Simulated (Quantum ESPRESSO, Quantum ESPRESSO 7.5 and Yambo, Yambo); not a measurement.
# NaYS2 (R-3m): G0W0 on several meshes in Yambo

Aim: the GW shift of NaYS2 (R-3m) against the k mesh.

Program: Quantum ESPRESSO 7.5 and Yambo 5.3.0. Level of theory: LDA and many-body steps on it, plane waves. Results are calculated unless marked as measured.

## 1. Starting point

Symmetry: R-3m, No. 166, trigonal system. Conventional cell: a = 3.960 Å, b = 3.960 Å, c = 19.867 Å, α = 90.00°, β = 90.00°, γ = 120.00°. Na has 6 S at 2.91 Å nearest. Nearest to Y lie 6 S at 2.74 Å. Nearest to S lie 3 Y at 2.74 Å and 3 Na at 2.91 Å. Farther neighbours and most contacts between anions are not listed.

The cell and positions come from the Crystallography Open Database and are kept as given unless a step says otherwise.

## 2. Empty states on the mesh, 4×4×4 mesh, 391 bands

This step: Quantum ESPRESSO 7.5; DFT, LDA, plane waves, norm-conserving pseudopotentials.

The sums over transitions need many empty states on a uniform mesh; this step solves for them.

Input file pw.in:

```
&control
  calculation = 'nscf'
  prefix = 'x'
  outdir = 'o'
  pseudo_dir = 'pseudo'
/
&system
  ibrav = 0
  nat = 4
  ntyp = 3
  ecutwfc = 76.0
  nbnd = 391
  force_symmorphic = .true.
/
&electrons
  conv_thr = 1e-9
  electron_maxstep = 80
  diago_full_acc = .true.
  diago_thr_init = 5e-6
/
ATOMIC_SPECIES
  Na 22.99 Na.upf
  Y 88.906 Y.upf
  S 32.06 S.upf
CELL_PARAMETERS angstrom
  1.9802000000 1.1432690030 6.6223333333
  -1.9802000000 1.1432690030 6.6223333333
  -0.0000000000 -2.2865380061 6.6223333333
ATOMIC_POSITIONS crystal
  Na 0.0000000000 0.0000000000 0.0000000000
  Y 0.5000000000 0.5000000000 0.5000000000
  S 0.2426000000 0.2426000000 0.2426000000
  S 0.7574000000 0.7574000000 0.7574000000
K_POINTS automatic
  4 4 4 0 0 0
```

On the command line:

```sh
$ OMP_NUM_THREADS=1 mpirun -n 4 pw.x -nk 4 -in pw.in > pw.out
```

The log of the run:

```text
Program PWSCF v.7.5 starts

     This program is part of the open-source Quantum ESPRESSO suite
     for quantum simulation of materials; please cite
         "P. Giannozzi et al., J. Phys.:Condens. Matter 21 395502 (2009);
         "P. Giannozzi et al., J. Phys.:Condens. Matter 29 465901 (2017);
         "P. Giannozzi et al., J. Chem. Phys. 152 154105 (2020);
     in publications or presentations arising from this work. More details at

     Atomic positions and unit cell read from directory:
     o/x.save/

     Message from routine setup:
[...]
41.2137  41.7550  41.8339  42.2313  43.1700  43.5495  43.7349  44.1808
     [... 37 further rows ...]
   141.6941 142.0759 142.3564 142.3567 142.7276 142.7969 142.9512 143.0145
   143.4842 143.6736 144.5844 145.1657 145.2739 145.3268 145.8802

          k =-0.4423-0.2553 0.1763 (  6794 PWs)   bands (ev):

     [... further k-points ...]

     highest occupied, lowest unoccupied level (ev):     5.4987    7.6017

     XML data file, pseudopotentials, collected wavefunctions

=------------------------------------------------------------------------------=
   JOB DONE.
=------------------------------------------------------------------------------=
```

The job ended after 4 min (4 MPI ranks of Arm Neoverse V1, shared host; peak memory 1.2 GiB; 16 min of CPU time).

This step gave:

* gap: 2.103 eV
* k of the valence top: 0, 0, 0
* k of the conduction bottom: 0, -0.5, -0.5
* least direct gap: 2.926 eV
* k points computed: 13
* lowest point of the top converged band, above the valence top: 139.5628 eV

On this mesh the gap is 2.103 eV.

The density comes from a self-consistent run that is not shown.

## 3. Conversion and set-up

This step: Yambo 5.3.0; conversion and set-up on LDA, plane waves, norm-conserving pseudopotentials.

The states are converted to the many-body program's format and the q mesh is built.

On the command line:

```sh
$ (cd o/x.save; p2y > p2y.log; mv SAVE ../..); yambo > setup.log
```

The log of the run:

```text
 Yambo, version 5.3.0

 [02] CORE Variables Setup
 =========================

  [02.01] Unit cells
  ==================

  Cell kind             :  Unknown
  Atoms in the cell     :  Na  Y  S
  number of Na atoms    :  1
  number of Y  atoms    :  1
  number of S  atoms    :  2

  List of atomic masses
  Mass of Na    :  22.99000
  Mass of Y     :  88.90600
  Mass of S     :  32.06000

  List of atomic coordinates    : [cc]
  Na1       :  0.000000  0.000000  0.000000  order 1
  Y1       :   0.0000     -0.94486E-10   18.772      order 2
[...]
Q [ 1]         [rlu]:  0.000000  0.000000  0.000000
 Q [ 2]         [rlu]: -0.73332E-16 -0.73332E-16  0.25000
 Q [ 3]         [rlu]:  0.63513E-16  0.63513E-16 -0.50000
[...]
Q [ 8]         [rlu]:  0.250000  0.250000  0.250000
 Q [ 9]         [rlu]:  0.250000  0.250000  0.500000
 Q [10]         [rlu]:  0.250000  0.250000 -0.250000
 Q [11]         [rlu]:  0.250000  0.500000  0.500000
 Q [12]         [rlu]:  0.250000  0.500000  0.750000
 Q [13]         [rlu]: -0.500000 -0.500000 -0.500000

  [03.01] X indexes
  =================

   [03.01.01] Sigma indexes
   ========================

 [06] Game Over & Game summary
```

## 4. 4×4×4

Now the one-shot GW correction: screening in the RPA, then the self-energy of the levels asked for.

This step: G0W0 on LDA, plane waves, norm-conserving pseudopotentials.

Input file gw2.in:

```
HF_and_locXC
gw0
dyson
ppa
em1d
rim_cut
RandQpts= 1000000
RandGvec= 1 RL
EXXRLvcs= 76 Ry
VXCRLvcs= 304 Ry
Chimod= "HARTREE"
% BndsRnXp
 1 | 169 |
%
NGsBlkXp= 10 Ry
% LongDrXp
 1 | 1 | 1 |
%
% GbndRnge
 1 | 169 |
%
DysSolver= "n"
ExtendOut
PPAPntXp= 27.21138 eV
% QPkrange
 1 | 1 | 15 | 18 |
 7 | 7 | 15 | 18 |
%
```

On the command line:

```sh
$ OMP_NUM_THREADS=1 mpirun -n 4 yambo -F gw2.in -J gw2 -C gw2 > gw2.log
```

The log of the run:

```text
 Yambo, version 5.3.0

 [02] CORE Variables Setup
 =========================

  [... cell, symmetries and grids as in the set-up ...]

  [02.05] Energies & Occupations
  ==============================

  [X] === General ===
  [X] Electronic Temperature                        :  0.000000  0.000000 [eV K]
  [X] Bosonic    Temperature                        :  0.000000  0.000000 [eV K]
  [X] Finite Temperature mode                       : no
  [X] El. density                                   :  0.35574E+24 [cm-3]
  [X] Fermi Level                                   :  5.498658 [eV]

  [X] === Gaps and Widths ===
  [X] Conduction Band Min                           :  2.103043 [eV]
  [X] Valence Band Max                              :  0.000000 [eV]
  [X] Filled Bands                                  :  16
  [X] Empty Bands                                   :    17   391
  [X] Direct Gap                                    :  2.926303 [eV]
  [X] Direct Gap localized at k                     :   7
  [X] Indirect Gap                                  :  2.103043 [eV]
  [X] Indirect Gap between kpts                     :   1   7
  [X] Last valence band width                       :  1.088757 [eV]
  [X] 1st conduction band width                     :  1.632824 [eV]

 [03] Transferred momenta grid and indexing
 ==========================================

 IBZ Q-points                                      :  13
 BZ  Q-points                                      :   64

 K/Q-points units:
 rlu = crystal or reduced units; cc = cartesian coordinates; iku = interal k-units

 Q [ 1]         [rlu]:  0.000000  0.000000  0.000000
 Q [ 2]         [rlu]: -0.73332E-16 -0.73332E-16  0.25000
 Q [ 3]         [rlu]:  0.63513E-16  0.63513E-16 -0.50000
 Q [ 4]         [rlu]:  0.99201E-17  0.25000      0.25000
 Q [ 5]         [rlu]:  0.33560E-16  0.25000      0.50000
 Q [ 6]         [rlu]:  0.79771E-16  0.25000     -0.25000
 Q [ 7]         [rlu]:  0.35212E-16 -0.50000     -0.50000
 Q [ 8]         [rlu]:  0.250000  0.250000  0.250000
 Q [ 9]         [rlu]:  0.250000  0.250000  0.500000
 Q [10]         [rlu]:  0.250000  0.250000 -0.250000
 Q [11]         [rlu]:  0.250000  0.500000  0.500000
 Q [12]         [rlu]:  0.250000  0.500000  0.750000
 Q [13]         [rlu]: -0.500000 -0.500000 -0.500000

 [04] Coloumb potential Random Integration (RIM)
 ===============================================

  [04.01] RIM initialization
  ==========================

  * Diagonal components only detected *

  8 x (sBL volume)        :  0.051078 [a.u.]
  sBZ random points       :  1000000
  Points outside the sBZ  :   7998650
  RL volume               :  0.408623 [a.u.]
  Integrated volume       :  0.408692 [a.u.]

  [04.02] RIM integrals
  =====================

  Gamma point sphere radius             :  0.067302 [a.u.]
  Points outside the sphere             :   800696
  [Int_sBZ(q=0) 1/q^2]*(Vol_sBZ)^(-1/3) =:  7.424118
                                 should be <:  7.795600

  Summary of Coulomb integrals for non-metallic bands |Q|[au] RIM/Bare

  Q [1] 0.100000E-4 0.952347 * Q [8] 0.125519 0.775811
  Q [2] 0.245940 1.122747 * Q [13] 0.251038 0.932356
  Q [4] 0.256394 1.097684 * Q [9] 0.294525 1.039534
  Q [11] 0.320156 1.021307 * Q [6] 0.419771 1.041101
  Q [5] 0.438135 1.032970 * Q [10] 0.486512 1.029723
  Q [12] 0.489109 1.017239 * Q [3] 0.491879 1.027907
  Q [7] 0.512789 1.022438

 [WARNING] [Xp] User bands 1-169 break level degeneracy

 [05] Dipoles
 ============

  [05.01] Setup: observables and procedures
  =========================================

  [WARNING] [x,Vnl] slows the Dipoles computation. To neglect it rename the ns.kb_pp file

 [06] Dynamic Dielectric Matrix (PPA)
 ====================================

 [WR./gw2//ndb.pp]---------------------------------------------------------------
  Brillouin Zone Q/K grids (IBZ/BZ)                :   13   64   13   64
  RL vectors                                       :   8569 [WF]
  Coulomb cutoff potential                         : none
  Electronic Temperature                           :  0.000000 [K]
  Bosonic    Temperature                           :  0.000000 [K]
  PPA    diel. fun.  energies                      : Slater exchange(X)+Perdew & Wang(C)
  wavefunctions                                    : Slater exchange(X)+Perdew & Wang(C)
  Global Gauge                                     : length
  X matrix size                                    :   349
  X band range                                     :    1  169
  X e/h energy range                               : -1.000000 -1.000000 [eV]
  X Time ordering                                  : R
  X Hxc Kernel                                     : HARTREE
  X Drude frequency                                :  0.000000  0.000000
  X poles                                          :  100.0000 [o/o]
  RL vectors in the sum                            :   8569
  [r,Vnl] included                                 : yes
  Field direction                                  :  0.577350E-5  0.577350E-5  0.577350E-5
  BZ energy Double Grid                            : no
  BZ energy DbGd points                            : 0
  BZ Q point size factor                           : -1.000000
  X Optical Averaged directions                    : none

 [07] Local Exchange-Correlation + Non-Local Fock
 ================================================

 [VXC] Plane waves :   54279
 [EXS] Plane waves :   6821

 QP @ state[ 1 ] K range:  1  1
 QP @ state[ 1 ] b range:  15  18
 QP @ state[ 2 ] K range:   7   7
 QP @ state[ 2 ] b range:  15  18

 [xc] Functional : Slater exchange(X)+Perdew & Wang(C)
 [xc] LIBXC used to calculate xc functional
  PP Number of Atomic Species                      :  3
  NLCC RL compoments                               :   54279
  PP Number of Atomic Species                      :  3
  NLCC RL compoments                               :   54279

 [xc] E_xc :  -16.22414 [Ha]
      E_xc :  -32.44828 [Ry]

  Local XC kind (lXC) : Slater exchange(X)+Perdew & Wang(C)
  Non-Local XC kind (nlXC) : Hartree-Fock

  Corrections @ K [1] :  [eV]
 <15|nlXC|15> = -16.04910 -0.32091E-17 <15|lXC|15> = -13.09662 -0.37763E-15
 <16|nlXC|16> = -16.04920  0.19552E-16 <16|lXC|16> = -13.09662 -0.37763E-15
 <17|nlXC|17> = -6.518684 -0.58785E-18 <17|lXC|17> = -12.19443  0.18882E-15
 <18|nlXC|18> = -6.518391  0.24194E-17 <18|lXC|18> = -12.19443  0.94408E-16

  Corrections @ K [7] :  [eV]
 <15|nlXC|15> = -15.75959  0.82894E-17 <15|lXC|15> = -12.50452  0.94405E-16
 <16|nlXC|16> = -15.96193  0.10440E-16 <16|lXC|16> = -12.66574  0.18882E-15
 <17|nlXC|17> = -6.095018 -0.39296E-18 <17|lXC|17> = -10.77364  0.47204E-16
 <18|nlXC|18> = -6.390948 -0.11321E-18 <18|lXC|18> = -12.36021  0.18882E-15

 [08] Dyson equation: Newton solver
 ==================================

  [08.01] G0W0 (W PPA)
  ====================

  [  GW  ] Bands range     :    1  169
  [GW/PPA] G damping       :  0.100000 [eV]

  QP @ state[ 1 ] K range:  1  1
  QP @ state[ 1 ] b range:  15  18
  QP @ state[ 2 ] K range:   7   7
  QP @ state[ 2 ] b range:  15  18

   Sc/G bands                                       :    1  169
   Sc/G damping                                     :  0.100000 ev
   Sc bands terminator                              : no
   Sx RL components                                 :   6821

   QP @ state[ 1 ] K range                          :  1  1
   QP @ state[ 1 ] b range                          :  15  18
   QP @ state[ 2 ] K range                          :   7   7
   QP @ state[ 2 ] b range                          :  15  18
   GF energies kind                                 : Slater exchange(X)+Perdew & Wang(C)
   GF WF`s kind                                     : Slater exchange(X)+Perdew & Wang(C)
   Xs energies kind                                 : Slater exchange(X)+Perdew & Wang(C)
   Xs WF`s kind                                     : Slater exchange(X)+Perdew & Wang(C)

 [11] Game Over & Game summary
```

Numbers from this step:

```
G0W0 gap on the points computed              : 3.825 eV
starting gap on the mesh                     : 2.103 eV
k of the valence top                         : 0, 0, 0
k of the conduction bottom                   : 0, -0.5, -0.5
least direct G0W0 gap on the computed points : 4.703 eV
Z at the valence top                         : 0.7822
Z at the conduction bottom                   : 0.8151
```

The gap on the mesh goes from 2.10 eV to 3.82 eV, a correction of +1.72 eV.

## 5. Empty states on the mesh, 2×2×2 mesh, 169 bands

This step: Quantum ESPRESSO 7.5; DFT, LDA, plane waves, norm-conserving pseudopotentials.

pw.in, as its differences from that of step 2:

```diff
@@ -11,3 +11,3 @@
   ecutwfc = 76.0
-  nbnd = 391
+  nbnd = 169
   force_symmorphic = .true.
@@ -34,2 +34,2 @@
 K_POINTS automatic
-  4 4 4 0 0 0
+  2 2 2 0 0 0
```

On the command line:

```sh
$ OMP_NUM_THREADS=1 mpirun -n 4 pw.x -nk 4 -in pw.in > pw.out
```

The log of the run:

```text
[banner, memory and clock lines left out]
Program PWSCF v.7.5 starts

     Atomic positions and unit cell read from directory:
     o/x.save/

     Message from routine setup:
     using ibrav=0 with symmetry is DISCOURAGED, use correct ibrav instead

     G-vector sticks info

     bravais-lattice index     =            0
     lattice parameter (alat)  =      13.2394  a.u.
     unit-cell volume          =     607.0387 (a.u.)^3
     number of atoms/cell      =            4
     number of atomic types    =            3
     number of electrons       =        32.00
[...]
[... 10 further rows ...]
[...]
82.1525

          k = 0.0000 1.0213-0.1763 (  6788 PWs)   bands (ev):

[...]
[... 10 further rows ...]
[...]
78.8711

          k = 0.8845 0.5107-0.3526 (  6770 PWs)   bands (ev):

[...]
40.7543  40.8550  43.3910  43.7654  44.1226  44.3191  45.1782  45.7968
     [... 10 further rows ...]
    76.9448  77.2167  77.4496  77.5279  77.6901  78.0018  78.4502  78.6297
    79.1228

          k = 0.0000 0.0000-0.5290 (  6796 PWs)   bands (ev):

     highest occupied, lowest unoccupied level (ev):     5.4987    7.6017

     XML data file, pseudopotentials, collected wavefunctions
```

Elapsed: 26 s, on 4 MPI ranks; peak memory 0.68 GiB; 1.8 min of CPU time.

This step gave:

```yaml
gap: 2.103 eV
k_of_the_valence_top: 0, 0, 0
k_of_the_conduction_bottom: 0, -0.5, -0.5
least_direct_gap: 2.926 eV
k_points_computed: 4
lowest_point_of_the_top_converged_band_above_the_valence_top: 73.3724 eV
```

On this mesh the gap is 2.103 eV.

(Part 1 of 2 ends here.)

[Paths, hosts, dates, memory and timing lines, banners, echoed tables and standing remarks are left out of the program output.]

[Logs are printed without paths, hosts, clocks, repeated set-up lines and the standing remarks that a program may print on its own settings, such as how far it seeks lower states.]

[Runs of the session that timed out or met a known fault of the program may be left out.]

[Hosts, paths, dates, database ids (printed as entryN), source tags and the programs' standing remarks are cut or masked in the printed files.]
